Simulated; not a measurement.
# Kohn anomalies in CaSi2 (P-3m1)

Does CaSi2 (P-3m1) have a Kohn anomaly or a soft branch that a wide smearing hides? The first relaxation steps of the session are not shown, so no cell shown is the starting entry, unless a step says so.

Calculated with an electronic-structure code; DFT PBEsol, scalar-relativistic, plane waves, PAW.

**1. The cell after earlier relaxation steps**

Symmetry: P-3m1, No. 164, trigonal system. Conventional cell: a = 3.876 Å, b = 3.876 Å, c = 4.791 Å, α = 90.00°, β = 90.00°, γ = 120.00°. Ca has 12 Si at 2.99 to 3.59 Å nearest. Nearest to Si lie 3 Si at 2.38 Å and 6 Ca at 2.99 to 3.59 Å. Farther neighbours are not listed.

**2. Relaxing tightly for phonons**

Phonons are second derivatives about the minimum, so the remaining forces must be small: the thresholds are tightened. Earlier relaxation steps are not shown.

File input.yaml:

```yaml
crystal:
  lattice:
    - [3.8762508997, 0.0, 0.0]
    - [-1.9381254498, 3.3569317506, 0.0]
    - [0.0, 0.0, 4.7911724619]
  atoms:
    - { symbol: Ca, position: [0.0, 0.0, 0.0] }
    - { symbol: Si, position: [0.3333333333, 0.6666666667, 0.4149805636] }
    - { symbol: Si, position: [0.6666666667, 0.3333333333, 0.5850194364] }
kpoints:
  mp_grid: { grid: [9, 9, 6] }
hamiltonian:
  xc: pbesol
scf:
  occupations: { method: methfessel_paxton, width: 0.2 }
output:
  forces: true
  stress: true
  eigenvalues: true
relax:
  adjacent_minimum: "off"
  f_tol: 0.001
  max_steps: 60
  cell: { stress_tol: 0.01 }
```

Command:

```bash
$ dft run input.yaml --threads 4 --pin off --max-ram 8192MiB --backend cpu --events-out ev --progress --plain --runs-dir out
```

Numbers of over 12 decimals in the logs are rounded to 6 here.

Log:

```text
[the first part of the log is left out]
  E_paw        = -1834.492811  (= ΣΔE_a)
  E_vpaw       = -69.588779  (= ΣTr[D̂ρ^β])
  E_aug_tail   = 0.000007  (compensation charges beyond the density's cutoff)
  E_ewald      = -909.795612
  E_core_change = 0.181916  (= ΣΔE_core)
  E_smearing   = -0.003274  (= −TS)
  E_closure    = -0.000000  (closes the sum)
  Σ components = -3037.951380   (vs F -3037.951380, Δ=0.00e0)
--- Forces (eV/Å), atoms counted from 1 ---
  atom   1  Ca     0.00000000     0.00000000     0.00000000
  atom   2  Si     0.00000000    -0.00000000    -0.00079489
  atom   3  Si    -0.00000000     0.00000000     0.00079489
  max |Σ_I F_I| component: 9.25e-18 eV/Å
--- Stress (GPa, compression-positive) ---
        0.004227      -0.000000       0.000000
       -0.000000       0.004227       0.000000
       -0.000000       0.000000       0.007109
  P = ⅓ Tr σ = 0.0052 GPa (0.052 kbar)
--- Band table (eV; the first three rows and the last of 62) ---
  k-point 0: bands = ["-32.6293", "-13.8498", "-13.6700", "-13.6700", "-3.4825", "4.2816", "6.3105", "6.5622", "6.5622", "9.3981", "10.2603", "10.2603", "11.5616"]
  k-point 1: bands = ["-32.6292", "-13.8564", "-13.6697", "-13.6697", "-3.3935", "3.5136", "6.6363", "6.6363", "7.2904", "9.4667", "9.7808", "9.7808", "11.4787"]
  k-point 2: bands = ["-32.6290", "-13.8694", "-13.6692", "-13.6692", "-3.1995", "2.5711", "6.8068", "6.8068", "8.8738", "9.2268", "9.2268", "9.6276", "10.8744"]
  k-point 61: bands = ["-32.6155", "-13.8334", "-13.7685", "-13.7685", "-0.0668", "-0.0668", "3.3211", "5.6507", "5.6507", "9.0229", "11.4743", "11.4743", "12.5526"]
--- Relaxed structure (2 steps of the walk, 2 accepted, 1 SCFs on fresh bases) ---
  F+E_penalty+E_count = -3037.95137957 eV   max|allowed force component| = 7.949e-4 eV/Å   (the final SCF, on the basis selected at the relaxed cell)
  cell:  # Å, volume = 62.3546 Å³
    - [3.875994, -2.8865661913838424e-11, 0]
    - [-1.937997, 3.356709, 0]
    - [0, 0, 4.792609]
  atoms:
    - { symbol: Ca, position: [0, 0, 0] }
    - { symbol: Si, position: [0.333333, 0.666667, 0.414959] }
    - { symbol: Si, position: [0.666667, 0.333333, 0.585041] }
```

It took 2.2 s on 4 threads of Arm Neoverse V2, shared host; peak memory 0.37 GiB.

Little changed from the start: no atom moved by 0.005 Å and no cell edge by 0.1 %.

This step gave:

- pressure: 0.005187 GPa
- volume per atom: 20.78 Å³
- metallic on mesh: yes
- gap on the k-mesh: 0 eV

The largest force is now 7.9e-4 eV/Å and the largest stress component 0.0071 GPa, small enough for phonons.

**3. Phonons along a line: Fermi–Dirac smearing of 0.1 eV**

The smearing blurs the Fermi surface that screens the phonons; a Fermi–Dirac width is an electronic temperature.

File input.yaml:

```yaml
crystal:
  lattice:
    - [3.8759938627, 0.0, 0.0]
    - [-1.9379969313, 3.35670915, 0.0]
    - [0.0, 0.0, 4.7926089895]
  atoms:
    - { symbol: Ca, position: [0.0, 0.0, 0.0] }
    - { symbol: Si, position: [0.3333333333, 0.6666666667, 0.4149587504] }
    - { symbol: Si, position: [0.6666666667, 0.3333333333, 0.5850412496] }
kpoints:
  mp_grid: { grid: [12, 12, 9] }
hamiltonian:
  xc: pbesol
scf:
  occupations: { method: fermi_dirac, width: 0.1 }
output:
  eigenvalues: true
phonons:
  method: dfpt
  qpoints:
    - [0, 0, 0]
    - [0.083333333, 0.0, 0.0]
    - [0.166666667, 0.0, 0.0]
    - [0.25, 0.0, 0.0]
    - [0.333333333, 0.0, 0.0]
    - [0.416666667, 0.0, 0.0]
    - [0.5, 0.0, 0.0]
```

Log:

```text
The run solves and reports these wavevectors of phonons.qpoints, in the list's order, at another value: [0.083333333, 0.0, 0.0] as [0.083333, 0.0, 0.0], [0.166666667, 0.0, 0.0] as [0.166667, 0.0, 0.0], [0.333333333, 0.0, 0.0] as [0.333333, 0.0, 0.0], [0.416666667, 0.0, 0.0] as [0.416667, 0.0, 0.0].
[...]
Crystal: 3 atoms, lattice volume = 62.355 Å³
Basis set: ecut = 420 eV, 1241 PW (Γ), exchange–correlation on 54×54×72 points (8 copies of the dense FFT grid, shifted against one another)
Bands: 13, of which v1, the nominal top of the filled ones, is band 9 counted from 1 (8 counted from 0)
Symmetry: 12 space group operations
k-points: 143 of 1296
[...]
SCF iter   1: F=—  HF=-3037.962551 eV  |F-HF|=—  |Δ(HF+E_count)|=         —  Δρ=4.92e-3  dr2=2.22e-2  ethr=1.77e-3  ⟨swp⟩=7.0  Hψ=13252  notcnv=0
[...]
SCF iter   9: F=-3037.955943 eV  HF=-3037.955943 eV  |F-HF|=9.09e-13  |Δ(HF+E_count)|=  1.77e-11  Δρ=5.62e-8  dr2=9.23e-13  ethr=1.00e-12  ⟨swp⟩=6.0  Hψ=7736  notcnv=0
the search or the solves at the SCF's close seem to have found levels that the self-consistency loop had missed (the run counts 1). By its estimate they hold under 1e-12 electrons; where the run keeps them, the occupations were computed again with them
SCF 1 converged in 9 iterations: F = -3037.955943 eV  dr2 = 9.23e-13
[...]
NSCF: frozen V_eff on 143 k-points
WARN: eigensolver did not converge in 12 slots of this pass, the one above among them; of largest residual over every band (k=15): 1 band(s) unlocked (lowest unlocked band 12, counted from 0; max residual 3.02e-3 eV among the unlocked bands, 3.02e-3 eV over every band); of lowest unlocked band (k=1): band 12
[...]
DFPT response loops at q = (0, 0, 0) (fractional): preconditioner auto → Kerker (q_TF=auto, 2.218 Å⁻¹) (partly filled bands, converged f_vac=0.000); β = 1.00, the filter's whole step (`scf.mixing.beta` (0.50) is not read by the response loops under this deck's `scf.mixing.preconditioner`; to damp them name `kerker` or `kerker_dos`, under which they read `scf.mixing.beta`, and type it under 1.00, their step now; both keys bind the ground state too); Broyden in place of MSR1
[...]
SCF converged after 9 iterations
Free energy (F): -3037.955943 eV
[...]
Internal energy: -3037.935249 eV  (E = F + TS)
E sigma→0 (E₀):  -3037.945596 eV
Entropy (-TS):   -0.020694 eV (-6.898 meV/atom)
Fermi energy:    8.246941 eV
[...]
--- Band table (eV; the first three rows and the last of 143) ---
  k-point 0: bands = [... 5 lower, 4.2823, 6.3139, 6.5590, 6.5590, 9.3939, 10.2562, 10.2562, 11.5652]
  k-point 1: bands = [... 5 lower, 3.8671, 6.5928, 6.5928, 6.8232, 9.4253, 9.9935, 9.9935, 11.6604]
  k-point 2: bands = [... 5 lower, 3.1632, 6.6847, 6.6847, 7.8105, 9.5105, 9.5693, 9.5693, 11.2701]
  k-point 142: bands = [... 5 lower, -0.0708, 3.2992, 5.6678, 5.6678, 9.0738, 11.4462, 11.4462, 12.5031]
--- Phonons (Γ-DFPT): 4 representative perturbations + reference (Σ response iterations 12) ---
  ASR residual: 7.625e-5 → 0.000e0 eV/Å²; symmetrization residual: 3.349e-6 eV/Å²
  ASR residual per site (eV/Å²): 7.62e-5 2.68e-5 2.68e-5
  Γ frequencies (cm⁻¹): 0.00 0.00 0.00 187.34 187.34 218.65 291.72 437.03 437.03
  non-analytic LO–TO correction: not included (Born effective charges unavailable; polar crystals: no LO–TO splitting at Γ)
--- Phonons (arbitrary-q DFPT): 7 explicit q-points ---
  q = [0, 0, 0] (of the zone-centre solve; hermiticity 6.31e-7, symmetrization 1.39e-11): -0.00 -0.00 0.00 187.34 187.34 218.65 291.72 437.03 437.03
  q = [0.083333, 0, 0] (4 solved perturbations in 3996 linear systems a pass and spin channel, the states on 1296 of 1296 k-point pairs; hermiticity 1.40e-7, symmetrization 1.23e-11): 31.69 33.31 62.35 184.96 186.77 215.84 294.05 435.65 436.16
[...]
sum rule: each row above includes the acoustic sum rule's correction from the zone centre's row sums; it moved no ω² by more than (0.72 cm⁻¹)²
```

Elapsed: 5.3 min, on 4 threads; peak memory 2.5 GiB; 21 min of CPU time.

In the SCF lines HF is the Harris–Foulkes energy and dr2 the Hartree energy of the density residual, in eV; the loop may stop once dr2 is under the threshold and the program's other checks hold. Hψ counts applications of the Hamiltonian.

Each wavevector solved by linear response. Table of frequency by |q| along the line; 7 of 9 lines:

```tsv
|q| along the line (Å⁻¹)	mode 1 (cm⁻¹)	mode 2 (cm⁻¹)	mode 3 (cm⁻¹)	mode 4 (cm⁻¹)	mode 5 (cm⁻¹)	mode 6 (cm⁻¹)	mode 7 (cm⁻¹)
0.000	0	0	0	187	187	219	292
0.156	31.7	33.3	62.4	185	187	216	294
0.312	62.5	67.8	120	180	186	211	299
0.468	90.8	96.2	157	181	183	207	308
0.624	116	119	145	176	194	216	324
0.780	130	137	140	167	184	236	349
0.936	124	150	153	157	174	243	374
```

**4. Phonons along a line: Fermi–Dirac smearing of 0.25 eV**

The smearing blurs the Fermi surface that screens the phonons; a Fermi–Dirac width is an electronic temperature.

Changes to input.yaml since step 3:

```diff
@@ -14,3 +14,3 @@
 scf:
-  occupations: { method: fermi_dirac, width: 0.1 }
+  occupations: { method: fermi_dirac, width: 0.25 }
 output:
```

Wider smearing eases the sum over k-points of a metal but moves the result away from its zero-temperature value.

Log:

```text
band count auto-derived: 14 (N_el = 18.0; filled up to band 9; 13 by the electrons, moments and atoms)
[...]
Crystal: 3 atoms, lattice volume = 62.355 Å³
Basis set: ecut = 420 eV, 1241 PW (Γ), exchange–correlation on 54×54×72 points (8 copies of the dense FFT grid, shifted against one another)
Bands: 14, of which v1, the nominal top of the filled ones, is band 9 counted from 1 (8 counted from 0)
[... 1 set-up line as in the run before ...]
k-points: 143 of 1296
[...]
SCF iter   1: F=—  HF=-3038.022057 eV  |F-HF|=—  |Δ(HF+E_count)|=         —  Δρ=4.68e-3  dr2=1.64e-2  ethr=1.77e-3  ⟨swp⟩=7.4  Hψ=31551  notcnv=0
automatic band count: the SCF goes on with 19 bands, as 14 were too few: they end inside the smearing window of the response
[...]
SCF iter   2: F=—  HF=-3038.018896 eV  |F-HF|=—  |Δ(HF+E_count)|=   3.16e-3  Δρ=2.99e-3  dr2=7.64e-3  ethr=9.13e-5  ⟨swp⟩=1.0  Hψ=3866  notcnv=0
[...]
SCF iter   9: F=-3038.016924 eV  HF=-3038.016924 eV  |F-HF|=4.55e-13  |Δ(HF+E_count)|=  9.32e-11  Δρ=1.11e-7  dr2=4.22e-12  ethr=1.00e-12  ⟨swp⟩=4.0  Hψ=11519  notcnv=0
SCF 1 converged in 9 iterations: F = -3038.016924 eV  dr2 = 4.22e-12
[...]
SCF converged after 9 iterations
Free energy (F): -3038.016924 eV
[...]
Internal energy: -3037.858083 eV  (E = F + TS)
E sigma→0 (E₀):  -3037.937504 eV
Entropy (-TS):   -0.158841 eV (-52.947 meV/atom)
Fermi energy:    8.224144 eV
[...]
--- Band table (eV; the first three rows and the last of 143) ---
  k-point 0: bands = [... 5 lower, 4.2731, 6.2963, 6.5710, 6.5710, 9.4070, 10.2742, 10.2742, 11.5607, ... 6 higher]
  k-point 1: bands = [... 5 lower, 3.8564, 6.6052, 6.6052, 6.8070, 9.4387, 10.0076, 10.0076, 11.6510, ... 6 higher]
  k-point 2: bands = [... 5 lower, 3.1509, 6.6980, 6.6980, 7.7955, 9.5245, 9.5801, 9.5801, 11.2600, ... 6 higher]
  k-point 142: bands = [... 5 lower, -0.0575, 3.3200, 5.6549, 5.6549, 9.0736, 11.4436, 11.4436, 12.4968, ... 6 higher]
[...]
ASR residual: 9.277e-4 → 0.000e0 eV/Å²; symmetrization residual: 1.796e-6 eV/Å²
  ASR residual per site (eV/Å²): 9.28e-4 7.20e-5 7.20e-5
  Γ frequencies (cm⁻¹): 0.00 0.00 0.00 187.21 187.21 218.10 286.58 431.90 431.90
[...]
--- Phonons (arbitrary-q DFPT): 7 explicit q-points ---
[...]
```

Wall time 6.5 min (4 threads); peak memory 3 GiB.

Each wavevector solved by linear response. Frequency against |q| along the line; 7 of 9 lines:

```tsv
|q| along the line (Å⁻¹)	mode 1 (cm⁻¹)	mode 2 (cm⁻¹)	mode 3 (cm⁻¹)	mode 4 (cm⁻¹)	mode 5 (cm⁻¹)	mode 6 (cm⁻¹)	mode 7 (cm⁻¹)
0.000	0	0	0	187	187	218	287
0.156	30.8	32.9	61.5	185	187	215	288
0.312	60.8	66.0	119	179	185	210	292
0.468	88.9	94.5	155	177	182	205	303
0.624	115	117	142	174	193	212	321
0.780	127	135	137	164	183	232	345
0.936	120	148	150	154	174	238	367
```

Against step 3 (now smearing width 0.25 eV), the free energy moves by -20.3 meV an atom.

**5. Wavevectors along a line: Fermi–Dirac smearing of 0.04 eV**

Each wavevector is solved by itself, so no interpolation smooths a dip of the branch.

Changes to input.yaml since step 4:

```diff
@@ -14,3 +14,3 @@
 scf:
-  occupations: { method: fermi_dirac, width: 0.25 }
+  occupations: { method: fermi_dirac, width: 0.04 }
 output:
```

Narrower smearing comes nearer the zero-temperature value but asks more of the mesh.

Log:

```text
[...]
Crystal: 3 atoms, lattice volume = 62.355 Å³
Basis set: ecut = 420 eV, 1241 PW (Γ), exchange–correlation on 54×54×72 points (8 copies of the dense FFT grid, shifted against one another)
Bands: 13, of which v1, the nominal top of the filled ones, is band 9 counted from 1 (8 counted from 0)
[... 1 set-up line as in the run before ...]
k-points: 143 of 1296
[...]
SCF iter   1: F=—  HF=-3037.954591 eV  |F-HF|=—  |Δ(HF+E_count)|=         —  Δρ=4.96e-3  dr2=2.35e-2  ethr=1.77e-3  ⟨swp⟩=7.2  Hψ=13654  notcnv=0
[...]
SCF iter   9: F=-3037.947473 eV  HF=-3037.947473 eV  |F-HF|=0.00e0  |Δ(HF+E_count)|=  1.91e-11  Δρ=7.19e-8  dr2=1.78e-12  ethr=1.00e-12  ⟨swp⟩=6.0  Hψ=7890  notcnv=0
[...]
SCF 1 converged in 9 iterations: F = -3037.947473 eV  dr2 = 1.78e-12
[...]
SCF converged after 9 iterations
Free energy (F): -3037.947473 eV
[...]
Internal energy: -3037.944147 eV  (E = F + TS)
E sigma→0 (E₀):  -3037.945810 eV
Entropy (-TS):   -0.003326 eV (-1.109 meV/atom)
Fermi energy:    8.249856 eV
[...]
--- Band table (eV; the first three rows and the last of 143) ---
  k-point 0: bands = [... 5 lower, 4.2843, 6.3178, 6.5564, 6.5564, 9.3910, 10.2523, 10.2523, 11.5665]
  k-point 1: bands = [... 5 lower, 3.8695, 6.5901, 6.5901, 6.8268, 9.4224, 9.9904, 9.9904, 11.6628]
  k-point 2: bands = [... 5 lower, 3.1659, 6.6818, 6.6818, 7.8139, 9.5074, 9.5670, 9.5670, 11.2726]
  k-point 142: bands = [... 5 lower, -0.0737, 3.2946, 5.6706, 5.6706, 9.0739, 11.4469, 11.4469, 12.5048]
[...]
ASR residual: 4.399e-5 → 0.000e0 eV/Å²; symmetrization residual: 3.242e-6 eV/Å²
  ASR residual per site (eV/Å²): 4.40e-5 2.21e-5 2.21e-5
  Γ frequencies (cm⁻¹): 0.00 0.00 0.00 187.11 187.11 218.70 293.94 436.39 436.39
[...]
--- Phonons (arbitrary-q DFPT): 7 explicit q-points ---
[...]
```

Elapsed: 5.1 min, on 4 threads; peak memory 2.4 GiB.

Each wavevector solved by linear response. The frequency by |q| along the line; 7 of 9 lines:

```tsv
|q| along the line (Å⁻¹)	mode 1 (cm⁻¹)	mode 2 (cm⁻¹)	mode 3 (cm⁻¹)	mode 4 (cm⁻¹)	mode 5 (cm⁻¹)	mode 6 (cm⁻¹)	mode 7 (cm⁻¹)
0.000	0	0	0	187	187	219	294
0.156	32.0	33.2	62.6	184	187	216	298
0.312	63.0	68.2	121	180	186	211	301
0.468	91.0	96.4	158	182	183	207	310
0.624	116	119	145	177	194	216	325
0.780	130	137	140	167	184	237	351
0.936	124	150	154	157	171	244	375
```

Against step 3 (now smearing width 0.04 eV), the free energy moves by +2.8 meV an atom.

**6. Wavevectors along a line: Methfessel–Paxton smearing of 0.2 eV**

Each wavevector is solved by itself, so no interpolation smooths a dip of the branch.

Changes to input.yaml since step 5:

```diff
@@ -14,3 +14,3 @@
 scf:
-  occupations: { method: fermi_dirac, width: 0.04 }
+  occupations: { method: methfessel_paxton, width: 0.2 }
 output:
```

Log:

```text
[...]
Crystal: 3 atoms, lattice volume = 62.355 Å³
Basis set: ecut = 420 eV, 1241 PW (Γ), exchange–correlation on 54×54×72 points (8 copies of the dense FFT grid, shifted against one another)
Bands: 13, of which v1, the nominal top of the filled ones, is band 9 counted from 1 (8 counted from 0)
[... 1 set-up line as in the run before ...]
k-points: 143 of 1296
[...]
SCF iter   1: F=—  HF=-3037.952961 eV  |F-HF|=—  |Δ(HF+E_count)|=         —  Δρ=4.97e-3  dr2=2.37e-2  ethr=1.77e-3  ⟨swp⟩=6.7  Hψ=12646  notcnv=0
[...]
SCF iter   9: F=-3037.945869 eV  HF=-3037.945869 eV  |F-HF|=0.00e0  |Δ(HF+E_count)|=  9.09e-13  S|Δr|=    0.00e0  Δρ=7.08e-8  dr2=2.12e-12  ethr=1.00e-12  ⟨swp⟩=6.0  Hψ=8107  notcnv=0
[...]
SCF 1 converged in 9 iterations: F = -3037.945869 eV  dr2 = 2.12e-12
[...]
SCF converged after 9 iterations
Stability not checked: this state was not tested for a lower state beside it, because cold or Methfessel-Paxton smearing, or corrected tetrahedra, fill the levels in a way that the test cannot read (fill_not_monotonic; see scf.lower_state_search)
Free energy (F): -3037.945869 eV
[...]
Internal energy: -3037.946759 eV  (E = F + TS)
E sigma→0 (E₀):  -3037.946091 eV
Entropy (-TS):   0.000890 eV (0.297 meV/atom)
Fermi energy:    8.256345 eV
[...]
--- Band table (eV; the first three rows and the last of 143) ---
  k-point 0: bands = [... 5 lower, 4.2844, 6.3184, 6.5558, 6.5558, 9.3905, 10.2515, 10.2515, 11.5668]
  k-point 1: bands = [... 5 lower, 3.8697, 6.5895, 6.5895, 6.8273, 9.4219, 9.9898, 9.9898, 11.6633]
  k-point 2: bands = [... 5 lower, 3.1662, 6.6812, 6.6812, 7.8143, 9.5068, 9.5665, 9.5665, 11.2731]
  k-point 142: bands = [... 5 lower, -0.0744, 3.2938, 5.6710, 5.6710, 9.0739, 11.4471, 11.4471, 12.5052]
[...]
ASR residual: 5.970e-5 → 0.000e0 eV/Å²; symmetrization residual: 3.369e-6 eV/Å²
  ASR residual per site (eV/Å²): 5.97e-5 2.14e-5 2.14e-5
  Γ frequencies (cm⁻¹): 0.00 0.00 0.00 187.18 187.18 218.79 297.25 438.20 438.20
[...]
--- Phonons (arbitrary-q DFPT): 7 explicit q-points ---
[...]
```

Elapsed: 5.3 min, on 4 threads; peak memory 2.5 GiB; 21 min of CPU time.

Each wavevector solved by linear response. The frequency by |q| along the line; 7 of 9 lines:

```tsv
|q| along the line (Å⁻¹)	mode 1 (cm⁻¹)	mode 2 (cm⁻¹)	mode 3 (cm⁻¹)	mode 4 (cm⁻¹)	mode 5 (cm⁻¹)	mode 6 (cm⁻¹)	mode 7 (cm⁻¹)
0.000	0	0	0	187	187	219	297
0.156	32.0	33.3	62.8	184	187	216	299
0.312	63.0	68.3	121	180	186	211	302
0.468	91.1	96.5	158	182	183	207	310
0.624	116	119	145	177	194	217	325
0.780	130	137	140	167	184	237	351
0.936	124	150	154	158	173	244	376
```

Against step 3 (now occupations Methfessel-Paxton and smearing width 0.2 eV), the free energy moves by +3.4 meV an atom.

**7. The lowest branch at each setting**

The lowest frequency by |q| along the line:

```tsv
|q| along the line (Å⁻¹)	fermi dirac 0.1 eV, k 12x12x9 (cm⁻¹)	fermi dirac 0.25 eV, k 12x12x9 (cm⁻¹)	fermi dirac 0.04 eV, k 12x12x9 (cm⁻¹)	methfessel paxton 0.2 eV, k 12x12x9 (cm⁻¹)
0.000	0	0	0	0
0.156	31.7	30.8	32.0	32.0
0.312	62.5	60.8	63.0	63.0
0.468	90.8	88.9	91.0	91.1
0.624	116	115	116	116
0.780	130	127	130	130
0.936	124	120	124	124
```

**8. Outcome**

```
phonon run of the rows without a label of their own              : PBEsol, k 12×12×9
lowest branch at the last solved point, Fermi–Dirac 0.1 eV       : 124 cm⁻¹ at |q| = 0.936 Å⁻¹
lowest branch at the last solved point, Fermi–Dirac 0.25 eV      : 120 cm⁻¹ at |q| = 0.936 Å⁻¹
lowest branch at the last solved point, Fermi–Dirac 0.04 eV      : 124 cm⁻¹ at |q| = 0.936 Å⁻¹
lowest branch at the last solved point, Methfessel–Paxton 0.2 eV : 124 cm⁻¹ at |q| = 0.936 Å⁻¹
```

In words: No branch softens by more than 4 % of the top frequency as the smearing narrows, so no anomaly that hangs on the smearing shows at these points. The line holds 7 wavevectors, so a narrow dip between them would be missed. Between Fermi–Dirac 0.25 eV and Fermi–Dirac 0.04 eV the largest change, with modes counted by rank of frequency, is in mode 7 at |q| = 0.156 Å⁻¹, from 288 to 298 cm⁻¹. Where branches cross, a count by rank can hide a softening. At the narrowest width the k mesh may not resolve the Fermi surface, so part of the change can be mesh noise.

[Logs are printed without paths, hosts, clocks, repeated set-up lines and the standing remarks that a program may print on its own settings, such as how far it seeks lower states.]

[Hosts, paths, dates, database ids (printed as entryN), source tags and the programs' standing remarks are cut or masked in the printed files.]
